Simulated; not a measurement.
# Bands by layer and vacuum level of monolayer CrO2

Wanted: the bands by layer, the work function or ionisation potential, and valence spectra of monolayer CrO2.

Calculated with an electronic-structure code; DFT, LDA+U, plane-wave PAW, default files, scalar-relativistic.

**1. The structure**

Symmetry: Cmcm, No. 63, orthorhombic system. Conventional cell: a = 2.864 Å, b = 5.227 Å, c = 10.788 Å, α = 90.00°, β = 90.00°, γ = 90.00°. Cr has 6 O at 1.93 to 2.00 Å nearest. Nearest to O lie 3 Cr at 1.93 to 2.00 Å. Farther neighbours and most contacts between anions are not listed.

**2. The crystal that the slab is cut from**

The crystal itself, as given and without relaxation, is the reference for what the surface changes.

Contents of input.yaml:

```yaml
crystal:
  lattice:
    - [1.43186, -2.613519, 0.0]
    - [1.43186, 2.613519, 0.0]
    - [0.0, 0.0, 10.788489]
  atoms:
    - { symbol: Cr, position: [0.0, 0.0, 0.5], spin: 3.0 }
    - { symbol: Cr, position: [0.0, 0.0, 0.0], spin: 3.0 }
    - { symbol: O, position: [0.335903, 0.664097, 0.589199] }
    - { symbol: O, position: [0.335903, 0.664097, 0.910801] }
    - { symbol: O, position: [0.664097, 0.335903, 0.410801] }
    - { symbol: O, position: [0.664097, 0.335903, 0.089199] }
magnetization:
  spin_polarized: true
kpoints:
  mp_grid: { grid: [16, 16, 4] }
scf:
  occupations: { method: fermi_dirac, width: 0.05 }
  n_extra_bands: 12
hamiltonian:
  xc: lda
  pseudopotentials: { kind: paw }
  hubbard: [{ species: Cr, l: d, u_eff: 3.7 }]
output:
  forces: true
  stress: true
  efg: { contact_densities: true }
  dos:
    projected: true
    de: 0.05
    e_range: [-30, 12]
    nscf_kmesh: { grid: [22, 22, 6] }
```

On the command line:

```
$ dft run input.yaml --threads 2 --pin off --max-ram 4096MiB --backend cpu --events-out ev --progress --plain --runs-dir out
```

Numbers of over 12 decimals in the logs are rounded to 6 here.

What it wrote:

```text
Cr: projections on atomic orbitals take those of the free atom [Ne] 3s2 3p6 3d5 4s1, of charge +0.00 (hamiltonian.pseudopotentials.projection_atoms); the dataset's partial waves leave at most 7.0e-7 of an orbital's norm unspanned inside its sphere
O: projections on atomic orbitals take those of the free atom [He] 2s2 2p4, of charge +0.00 (hamiltonian.pseudopotentials.projection_atoms); the dataset's partial waves leave at most 1.9e-8 of an orbital's norm unspanned inside its sphere
scf.n_extra_bands = 12 over 26 filled bands (N_el = 52.0): the run solves 38 bands
Engine: dft, aarch64-unknown-linux-gnu
Pseudopotentials: kind: paw
Pseudopotential: Cr, paw, valence charge 14, recommended cutoff 420 eV (normal), Cr.paw
Pseudopotential: O, paw, valence charge 6, recommended cutoff 420 eV (normal), O.paw
Functional definition: SPW92
  exchange = slater_x
  correlation = pw_c
Crystal: 6 atoms, lattice volume = 80.745 Å³
Basis set: ecut = 420 eV, 1553 PW (Γ)
Bands: 38, of which v1, the nominal top of the filled ones, is band 26 counted from 1 (25 counted from 0)
Symmetry: 8 space group operations
Space group: Cmcm (ITA 63), of the structure as read, at distance tolerance 4.3e-5 Å
Magnetic group: BNS 63.457 (UNI 555), of the structure as read, at distance tolerance 4.3e-5 Å
k-points: 219 of 1024
Non-local potential: Cr, projectors of the file, l = 0: 3, l = 1: 2, l = 2: 3, l = 3: 1
Non-local potential: O, projectors of the file, l = 0: 2, l = 1: 2, l = 2: 1
PAW form: soft (Blöchl's): semilocal exchange-correlation on the pseudo side does not see the compensation charge
PAW frozen core: Cr, regenerated for the run's functional, and the local potential with it (the file was generated under x = pbe(κ = 0.804, μ = 0.219515), c = pbe(β = 0.066725))
PAW frozen core: O, regenerated for the run's functional, and the local potential with it (the file was generated under x = pbe(κ = 0.804, μ = 0.219515), c = pbe(β = 0.066725))
PAW one-centre angular grid: Cr, 590 points (default); XC on 64 Gauss nodes
PAW one-centre angular grid: O, 110 points (default); XC on 64 Gauss nodes
Initial density: superposition of atomic densities (chi_scale 0.1, normalization cell, long waves kept (reshape's long-wave potential 0.23 eV rms))
Starting moments: Σ|m| = 6 μB on 2 of 6 sites
Initial wavefunctions: pseudopotential atomic-orbital guess
Functional: x = slater, c = lda
iter 1 solved again at ethr=2.93e-3 eV; its pass at ethr=3.10e-3 eV (dr2=1.52e0 eV) is discarded
SCF iter   1: F=—  HF=-8859.019296 eV  |F-HF|=—  |Δ(HF+E_count)|=         —  Δρ=5.05e-2 (↑5.05e-2 ↓4.41e-2)  dr2=1.53e0  dr2_m=1.30e0  M=4.000 μB ∫|m|=6.213 μB  β_m=0.30  ethr=2.93e-3  ⟨swp⟩=1.3  Hψ=84991  notcnv=0
preconditioner: auto → none  [metal: Δε(μ)=0.002 eV  Ē_g=12.357 eV  σ=0.050 eV  W_gap=0.01  n_scr=18 (ndim 8)  ℏωp=24.8 eV  f_vac=0.231  D(μ)=3.09/eV (n_scr^D=26)  sad-step TF]
[...]
SCF iter   3: F=—  HF=-8859.954886 eV  |F-HF|=—  |Δ(HF+E_count)|=   2.23e-1  Δρ=2.47e-2 (↑2.47e-2 ↓2.17e-2)  dr2=2.08e-1  dr2_m=3.57e-1  M=4.000 μB ∫|m|=6.175 μB  β_m=0.30  ethr=1.89e-3  ⟨swp⟩=2.7  Hψ=29595  notcnv=0  defer=870
SCF iter   4: F=—  HF=-8860.120847 eV  |F-HF|=—  |Δ(HF+E_count)|=   1.66e-1  Δρ=1.60e-2 (↑1.52e-2 ↓1.60e-2)  dr2=4.07e-2  dr2_m=1.68e-1  M=4.000 μB ∫|m|=6.283 μB  β_m=0.30  ethr=3.99e-4  ⟨swp⟩=2.5  Hψ=28596  notcnv=0  defer=960
SCF iter   5: F=—  HF=-8860.262998 eV  |F-HF|=—  |Δ(HF+E_count)|=   1.42e-1  Δρ=1.60e-2 (↑1.60e-2 ↓1.11e-2)  dr2=1.22e-1  dr2_m=1.14e-1  M=4.000 μB ∫|m|=6.145 μB  β_m=0.30  ethr=7.83e-5  ⟨swp⟩=2.1  Hψ=32597  notcnv=0  defer=1180
SCF iter   6: F=—  HF=-8860.315765 eV  |F-HF|=—  |Δ(HF+E_count)|=   5.28e-2  Δρ=8.78e-3 (↑8.78e-3 ↓8.07e-3)  dr2=9.43e-4  dr2_m=5.20e-2  M=4.000 μB ∫|m|=6.209 μB  β_m=1.00  ethr=7.83e-5  ⟨swp⟩=2.6  Hψ=28624  notcnv=0  defer=1465
SCF iter   7: F=—  HF=-8860.367078 eV  |F-HF|=—  |Δ(HF+E_count)|=   5.13e-2  Δρ=1.31e-3 (↑1.31e-3 ↓7.70e-4)  dr2=3.16e-4  dr2_m=5.77e-4  M=4.000 μB ∫|m|=6.248 μB  β_m=1.00  ethr=1.81e-6  ⟨swp⟩=2.4  Hψ=31109  notcnv=0  defer=1466
SCF iter   8: F=—  HF=-8860.383220 eV  |F-HF|=—  |Δ(HF+E_count)|=   1.61e-2  Δρ=1.29e-3 (↑1.29e-3 ↓2.75e-4)  dr2=1.41e-3  dr2_m=2.80e-4  M=4.000 μB ∫|m|=6.226 μB  β_m=0.30  ethr=6.07e-7  ⟨swp⟩=2.0  Hψ=27001  notcnv=0  defer=1466
SCF iter   9: F=—  HF=-8860.393517 eV  |F-HF|=—  |Δ(HF+E_count)|=   1.03e-2  Δρ=7.59e-4 (↑4.92e-4 ↓7.59e-4)  dr2=9.65e-5  dr2_m=2.70e-4  M=4.000 μB ∫|m|=6.220 μB  β_m=0.30  ethr=6.07e-7  ⟨swp⟩=2.0  Hψ=26805  notcnv=0  defer=1466
[...]
spin-set hold released at iteration 21 (site moments' squared step at or under half its running peak, from the soft ceiling on): the magnetisation degrees of freedom join the quasi-Newton model from the next iteration; the mixer history was flushed
[...]
SCF iter  27: F=—  HF=-8860.415403 eV  |F-HF|=—  |Δ(HF+E_count)|=   8.33e-5  Δρ=1.92e-4 (↑1.92e-4 ↓1.30e-4)  dr2=5.62e-5  dr2_m=2.61e-6  M=4.000 μB ∫|m|=6.004 μB  β_m=0.75  ethr=1.86e-7  ⟨swp⟩=2.0  Hψ=25473  notcnv=0  defer=1465
SCF iter  28: F=—  HF=-8860.415409 eV  |F-HF|=—  |Δ(HF+E_count)|=   6.65e-6  Δρ=4.98e-5 (↑4.98e-5 ↓1.06e-5)  dr2=5.58e-7  dr2_m=5.90e-7  M=4.000 μB ∫|m|=5.998 μB  β_m=0.88  ethr=1.08e-7  ⟨swp⟩=2.2  Hψ=24440  notcnv=0  defer=1465
SCF iter  29: F=—  HF=-8860.415415 eV  |F-HF|=—  |Δ(HF+E_count)|=   5.57e-6  Δρ=2.00e-5 (↑2.00e-5 ↓6.03e-6)  dr2=2.50e-7  dr2_m=8.35e-8  M=4.000 μB ∫|m|=5.995 μB  β_m=0.94  ethr=1.07e-9  ⟨swp⟩=3.0  Hψ=31721  notcnv=0  defer=1465
SCF iter  30: F=—  HF=-8860.415416 eV  |F-HF|=—  |Δ(HF+E_count)|=   9.85e-7  Δρ=9.76e-6 (↑9.76e-6 ↓4.63e-6)  dr2=1.80e-7  dr2_m=1.42e-8  M=4.000 μB ∫|m|=5.994 μB  β_m=0.86  ethr=4.81e-10  ⟨swp⟩=2.1  Hψ=26766  notcnv=0  defer=1465
SCF iter  31: F=-8860.415416 eV  HF=-8860.415416 eV  |F-HF|=1.60e-10  |Δ(HF+E_count)|=   3.07e-9  Δρ=3.12e-6 (↑3.12e-6 ↓2.46e-6)  dr2=1.05e-8  dr2_m=3.62e-9  M=4.000 μB ∫|m|=5.994 μB  ethr=1.92e-10  ⟨swp⟩=9.1  Hψ=73078  notcnv=0
SCF 1 converged in 31 iterations: F = -8860.415416 eV  dr2 = 1.05e-8
[...]
Symmetry: 4 space group operations
k-points: 390 of 1024
[...]
Starting moments: Σ|m| = 6 μB on 2 of 6 sites; this step starts from the density that it was given
[...]
SCF 2 converged in 4 iterations: F = -8860.415416 eV  dr2 = 9.77e-10
k-points: 282 of 1024
```

Run time: 7.4 min. Hardware: 2 threads of Arm Neoverse N1, shared host; peak memory 1.9 GiB.

Reading the cycles: dr2 is the Hartree energy of the density residual (eV), the measure of convergence; HF is the Harris–Foulkes estimate of the energy, which meets the free energy F at convergence.

The run was cut off at the time limit after its SCF cycle had converged; no result of it is taken.

**3. Relaxation**

System of this step: CrO2. The cell holds 3 atoms: 2 O and 1 Cr. Cell: a = 2.980 Å, b = 2.980 Å, c = 16.925 Å, α = 90.0°, β = 90.0°, γ = 57.4°. It derives from CrO2. How the cell was made: sheets cut from a layered crystal; 1 sheet. Regions: L1, 1 atom (1 O); L2, 1 atom (1 Cr); L3, 1 atom (1 O). Vacuum lies along c.

The cut or typed positions aren't at rest, and spectra shift with geometry, so the relaxation comes first. A dispersion term is on. Its parameters are those fitted for PBE, a rough choice beside LDA, which binds strongly by itself.

Contents of input.yaml:

```yaml
crystal:
  lattice:
    - [2.980051111, 0.0, 0.0]
    - [1.60408608, 2.511496062, 0.0]
    - [0.0, 0.0, 16.9246448606]
  atoms:
    - { symbol: O, position: [0.335903, 0.335903, 0.556859239] }
    - { symbol: Cr, position: [0.0, 0.0, 0.5], spin: 3.0 }
    - { symbol: O, position: [0.664097, 0.664097, 0.443140761] }
magnetization:
  spin_polarized: true
kpoints:
  mp_grid: { grid: [12, 12, 1] }
scf:
  occupations: { method: fermi_dirac, width: 0.05 }
  n_extra_bands: 8
hamiltonian:
  xc: lda
  pseudopotentials: { kind: paw }
  dispersion: d3bj
  hubbard: [{ species: Cr, l: d, u_eff: 3.7 }]
output:
  forces: true
  write_potential: true
  volumetric_format: []
relax:
  f_tol: 0.03
  max_steps: 45
```

What it wrote:

```text
Warning: the engine holds no damping parameters fitted to this dispersion correction and functional, so the run takes those fitted to pbe (hamiltonian.dispersion, under Limitations)
[...]
Crystal: 3 atoms, lattice volume = 126.671 Å³
Basis set: ecut = 420 eV, 2425 PW (Γ)
Bands: 21, of which v1, the nominal top of the filled ones, is band 13 counted from 1 (12 counted from 0)
Symmetry: 4 space group operations
[...]
k-points: 43 of 144
[...]
Starting moments: Σ|m| = 3 μB on 1 of 3 sites
[...]
SCF iter   1: F=—  HF=-4437.250740 eV  |F-HF|=—  |Δ(HF+E_count)|=         —  Δρ=9.30e-2 (↑9.30e-2 ↓7.10e-2)  dr2=3.51e1  dr2_m=5.29e-1  M=2.000 μB ∫|m|=2.228 μB  β_m=0.30  ethr=3.10e-3  ⟨swp⟩=7.7  Hψ=10202  notcnv=0
[...]
SCF iter   7: F=—  HF=-4430.466773 eV  |F-HF|=—  |Δ(HF+E_count)|=   1.49e-2  Δρ=6.09e-4 (↑6.09e-4 ↓4.18e-4)  dr2=1.18e-3  dr2_m=4.90e-5  M=2.000 μB ∫|m|=3.057 μB  β_m=0.30  ethr=1.34e-5  ⟨swp⟩=2.1  Hψ=2408  notcnv=0  defer=227
[...]
spin-set hold released at iteration 7 (site moments contracting): the magnetisation degrees of freedom join the quasi-Newton model from the next iteration; the mixer history was flushed
SCF iter   8: F=—  HF=-4430.957197 eV  |F-HF|=—  |Δ(HF+E_count)|=         —  Δρ=1.87e-2 (↑1.87e-2 ↓8.18e-3)  dr2=8.75e-2  dr2_m=1.77e-1  M=2.000 μB ∫|m|=2.555 μB  β_m=1.00  ethr=4.55e-6  ⟨swp⟩=2.3  Hψ=2702  notcnv=0  defer=227
[...]
SCF iter  60: F=-4430.487194 eV  HF=-4430.487194 eV  |F-HF|=1.09e-7  |Δ(HF+E_count)|=   1.58e-8  Δρ=1.25e-5 (↑1.25e-5 ↓5.21e-6)  dr2=6.29e-8  dr2_m=7.08e-8  M=2.000 μB ∫|m|=3.005 μB  ethr=6.47e-10  ⟨swp⟩=7.8  Hψ=10714  notcnv=0
SCF 1 converged in 60 iterations: F = -4430.487194 eV  dr2 = 6.29e-8
[...]
relax step   1: F+E_penalty+E_count = -4430.48719419 eV  Δ(F+E_penalty+E_count) = +0.000e0 eV  max|allowed force component| = 1.273e0 eV/Å  Δτ_max = 0.0000 Å  (60 SCF iters, dr2 threshold 2.25e-5 eV, accepted)
[...]
SCF iter   7: F=-4430.575339 eV  HF=-4430.575340 eV  |F-HF|=4.60e-7  |Δ(HF+E_count)|=   3.66e-6  Δρ=2.78e-5 (↑2.78e-5 ↓9.83e-6)  dr2=6.84e-7  dr2_m=3.12e-7  M=2.000 μB ∫|m|=2.944 μB  ethr=1.00e-8  ⟨swp⟩=11.3  Hψ=11602  notcnv=0
SCF 2 converged in 7 iterations: F = -4430.575339 eV  dr2 = 6.84e-7
relax step   2: F+E_penalty+E_count = -4430.57533950 eV  Δ(F+E_penalty+E_count) = -8.815e-2 eV  max|allowed force component| = 5.462e-1 eV/Å  Δτ_max = 0.0485 Å  (7 SCF iters, dr2 threshold 1.00e-4 eV, accepted)
SCF iter   1: F=—  HF=-4430.598672 eV  |F-HF|=—  |Δ(HF+E_count)|=         —  Δρ=2.02e-3 (↑1.87e-3 ↓2.02e-3)  dr2=1.43e-2  dr2_m=9.45e-4  M=2.000 μB ∫|m|=2.923 μB  β_m=0.30  ethr=5.39e-4  ⟨swp⟩=3.4  Hψ=4816  notcnv=0  defer=211
[...]
SCF iter   7: F=-4430.593508 eV  HF=-4430.593508 eV  |F-HF|=7.12e-8  |Δ(HF+E_count)|=   2.72e-6  Δρ=1.54e-5 (↑1.29e-5 ↓1.54e-5)  dr2=7.21e-8  dr2_m=1.89e-7  M=2.000 μB ∫|m|=2.905 μB  ethr=2.08e-9  ⟨swp⟩=8.7  Hψ=11757  notcnv=0
SCF 3 converged in 7 iterations: F = -4430.593508 eV  dr2 = 7.21e-8
relax step   3: F+E_penalty+E_count = -4430.59350828 eV  Δ(F+E_penalty+E_count) = -1.817e-2 eV  max|allowed force component| = 1.726e-2 eV/Å  Δτ_max = 0.0340 Å  (7 SCF iters, dr2 threshold 1.86e-5 eV, accepted)
[...]
SCF iter   4: F=-4430.593508 eV  HF=-4430.593508 eV  |F-HF|=1.66e-8  |Δ(HF+E_count)|=   1.56e-7  Δρ=6.19e-6 (↑6.19e-6 ↓1.46e-6)  dr2=3.26e-8  dr2_m=1.35e-8  M=2.000 μB ∫|m|=2.904 μB  ethr=1.45e-10  ⟨swp⟩=7.6  Hψ=11067  notcnv=0
SCF 4 converged in 4 iterations: F = -4430.593508 eV  dr2 = 3.26e-8
relax step   4: F+E_penalty+E_count = -4430.59350839 eV  Δ(F+E_penalty+E_count) = -1.104e-7 eV  max|allowed force component| = 1.707e-2 eV/Å  Δτ_max = 0.0000 Å  (4 SCF iters, accepted)
NSCF: frozen V_eff on 43 k-points
the band table was solved once a step of the walk had ended and its energy, with any forces and stress, was formed, with the checks that follow a solve (12134 applications of the Hamiltonian). They found nothing against the state; the energy, forces and stress were not computed again (output.eigenvalues in the input reference)
WARN: The output density's exchange-correlation potential varies sharply where the density is thin. Do not read a vacuum level from v_tot or v_xc, or from such a field of the output density. On a cell that repeats whose density bears no net charge and no dipole along the vacuum's axis use v_es (v_loc + v_h of the components); under efield.dipole_correction with no amplitude use v_es + v_field, which holds any externa [...]
SCF converged after 4 iterations
Magnetization: 2.0000 μB (14.0000 up, 12.0000 down)
Absolute magnetization: 2.9043 μB (∫|ρ↑−ρ↓|, with the PAW one-centre terms)
[...]
Per-site moments (μB) at R_I (Å): [(-0.204697, 0.780317), (1.968558, 0.780317), (-0.204697, 0.780317)]
Free energy (F): -4430.593508 eV
[...]
Internal energy: -4430.584022 eV  (E = F + TS)
E sigma→0 (E₀):  -4430.588765 eV
Entropy (-TS):   -0.009486 eV (-3.162 meV/atom)
Fermi energy:    -3.715396 eV
[...]
--- Forces (eV/Å), atoms counted from 1 ---
  atom   1  O      0.00356460     0.00195293     0.01706684
  atom   2  Cr     0.00000000    -0.00000000     0.00000000
  atom   3  O     -0.00356460    -0.00195293    -0.01706684
  max |Σ_I F_I| component: 3.47e-18 eV/Å
--- Band table (eV; the first three rows and the last of 86) ---
  k-point 0 ↑: bands = [... 9 lower, -5.7358, -5.5278, -5.1596, -4.7896, -4.6313, -2.8135, 0.5871, 0.7777, ... 4 higher]
  k-point 1 ↑: bands = [... 9 lower, -6.0797, -5.8479, -5.0006, -4.6079, -4.4813, -2.8147, 0.4366, 0.6207, ... 4 higher]
  k-point 2 ↑: bands = [... 9 lower, -6.7674, -6.3788, -4.9177, -4.2779, -4.1414, -2.9047, -0.0638, 0.4452, ... 4 higher]
  k-point 42 ↓: bands = [... 9 lower, -6.2560, -6.1200, -5.4937, -0.8391, -0.1038, -0.0826, 1.1286, 1.9775, ... 4 higher]
Occupation matrices written to <dir>
--- The result so far, ahead of a search for a lower minimum behind the relaxation; the run's own can be another ---
--- Relaxed structure (4 steps of the walk, 4 accepted, 0 SCFs on fresh bases) ---
  F+E_penalty+E_count = -4430.59350839 eV   max|allowed force component| = 1.707e-2 eV/Å
  atoms:
    - { symbol: O, position: [0.333980, 0.333980, 0.552021] }
    - { symbol: Cr, position: [0, 0, 0.5] }
    - { symbol: O, position: [0.666020, 0.666020, 0.447979] }
--- Search for a lower minimum behind the relaxation: the rows below count on from the relaxation's ---
SCF iter   1: F=—  HF=-4437.089418 eV  |F-HF|=—  |Δ(HF+E_count)|=         —  Δρ=1.06e-1 (↑1.06e-1 ↓6.33e-2)  dr2=3.30e1  dr2_m=1.65e0  M=2.000 μB ∫|m|=2.225 μB  β_m=0.30  ethr=3.10e-3  ⟨swp⟩=8.1  Hψ=10457  notcnv=0
[...]
SCF iter  26: F=-4430.593508 eV  HF=-4430.593508 eV  |F-HF|=4.18e-11  |Δ(HF+E_count)|=  6.70e-10  Δρ=2.20e-7 (↑2.20e-7 ↓5.93e-8)  dr2=2.97e-11  dr2_m=1.45e-11  M=2.000 μB ∫|m|=2.904 μB  ethr=6.94e-12  ⟨swp⟩=1.0  Hψ=5063  notcnv=0
SCF 1 converged in 26 iterations: F = -4430.593508 eV  dr2 = 2.97e-11
Symmetry: 2 space group operations
k-points: 74 of 144
[...]
SCF iter   3: F=-4430.593508 eV  HF=-4430.593508 eV  |F-HF|=2.79e-8  |Δ(HF+E_count)|=   1.14e-5  Δρ=3.58e-6 (↑3.58e-6 ↓1.64e-6)  dr2=3.04e-8  dr2_m=1.50e-9  M=2.000 μB ∫|m|=2.904 μB  ethr=3.85e-10  ⟨swp⟩=1.0  Hψ=6808  notcnv=0
a single-point calculation of the run's input, under the relaxation's own `scf.mixing.negative_modes` where the relaxation goes by `scf.lower_state_search: light` itself or types `scf.max_iter`, was made at the relaxed geometry, from the atoms, in 29 SCF iterations in all. It converged -0.0 meV from the relaxation's final energy, with moments (-0.20, 1.97, -0.20 Bohr magnetons, atom by atom), which does not count as lower, and the relaxation's result stands. No further magnetic order was relaxed to its end, and one can end lower (see `relax.adjacent_minimum`).
SCF converged after 4 iterations
Magnetization: 2.0000 μB (14.0000 up, 12.0000 down)
Absolute magnetization: 2.9043 μB (∫|ρ↑−ρ↓|, with the PAW one-centre terms)
[...]
Per-site moments (μB) at R_I (Å): [(-0.204697, 0.780317), (1.968558, 0.780317), (-0.204697, 0.780317)]
Free energy (F): -4430.593508 eV
[...]
Internal energy: -4430.584022 eV  (E = F + TS)
E sigma→0 (E₀):  -4430.588765 eV
Entropy (-TS):   -0.009486 eV (-3.162 meV/atom)
Fermi energy:    -3.715396 eV
[...]
--- Forces (eV/Å), atoms counted from 1 ---
  atom   1  O      0.00356460     0.00195293     0.01706684
  atom   2  Cr     0.00000000    -0.00000000     0.00000000
  atom   3  O     -0.00356460    -0.00195293    -0.01706684
  max |Σ_I F_I| component: 3.47e-18 eV/Å
--- Band table (eV; the first three rows and the last of 86) ---
  k-point 0 ↑: bands = [... 9 lower, -5.7358, -5.5278, -5.1596, -4.7896, -4.6313, -2.8135, 0.5871, 0.7777, ... 4 higher]
  k-point 1 ↑: bands = [... 9 lower, -6.0797, -5.8479, -5.0006, -4.6079, -4.4813, -2.8147, 0.4366, 0.6207, ... 4 higher]
  k-point 2 ↑: bands = [... 9 lower, -6.7674, -6.3788, -4.9177, -4.2779, -4.1414, -2.9047, -0.0638, 0.4452, ... 4 higher]
  k-point 42 ↓: bands = [... 9 lower, -6.2560, -6.1200, -5.4937, -0.8391, -0.1038, -0.0826, 1.1286, 1.9775, ... 4 higher]
--- Relaxed structure (4 steps of the walk, 4 accepted, 0 SCFs on fresh bases) ---
  F+E_penalty+E_count = -4430.59350839 eV   max|allowed force component| = 1.707e-2 eV/Å
  atoms:
    - { symbol: O, position: [0.333980, 0.333980, 0.552021] }
    - { symbol: Cr, position: [0, 0, 0.5] }
    - { symbol: O, position: [0.666020, 0.666020, 0.447979] }
```

It took 6 min on 2 threads; peak memory 1 GiB; 8.3 min of CPU time.

Step by step:

| step | energy less that of the first step (eV) | largest force component (eV/Å) |
| --- | --- | --- |
| 1 | 0.0000 | 1.2725 |
| 2 | -0.0881 | 0.5462 |
| 3 | -0.1063 | 0.0173 |
| 4 | -0.1063 | 0.0171 |
| 4 | -0.1063 | 0.0171 |

The atoms that moved most (Å):

| atom | dx | dy | dz | length |
| --- | --- | --- | --- | --- |
| O3 | 0.009 | 0.005 | 0.082 | 0.083 |
| O1 | -0.009 | -0.005 | -0.082 | 0.083 |

Final coordinates:

```xyz
3
Lattice="2.9801 0.0000 0.0000 1.6041 2.5115 0.0000 0.0000 0.0000 16.9246" Properties=species:S:1:pos:R:3
O     1.5310    0.8388    9.3428
Cr    0.0000    0.0000    8.4623
O     3.0531    1.6727    7.5819
```

Numbers from this step:

```
free energy               : -4430.5935 eV
energy at zero smearing   : -4430.5888 eV
smearing term TS          : 0.009486 eV
Fermi energy              : -3.715 eV
magnetization             : 2.000 μB
absolute magnetization    : 2.904 μB
site moments              : -0.2047, 1.969, -0.2047 μB
symmetry operations       : 4
work function, upper face : 7.642 eV
work function, lower face : 7.642 eV
```

The relaxation ends 35 meV an atom lower, with a largest force component of 0.017 eV/Å.

(Part 1 of 4 ends here.)

[Logs are printed without paths, hosts, clocks, repeated set-up lines and the standing remarks that a program may print on its own settings, such as how far it seeks lower states.]

[Hosts, paths, dates, database ids (printed as entryN), source tags and the programs' standing remarks are cut or masked in the printed files.]

[Maps of the electrostatic potential energy from the program leave out the sawtooth potential of an applied field or a dipole correction, so their vacuum need not be flat; work functions include it.]
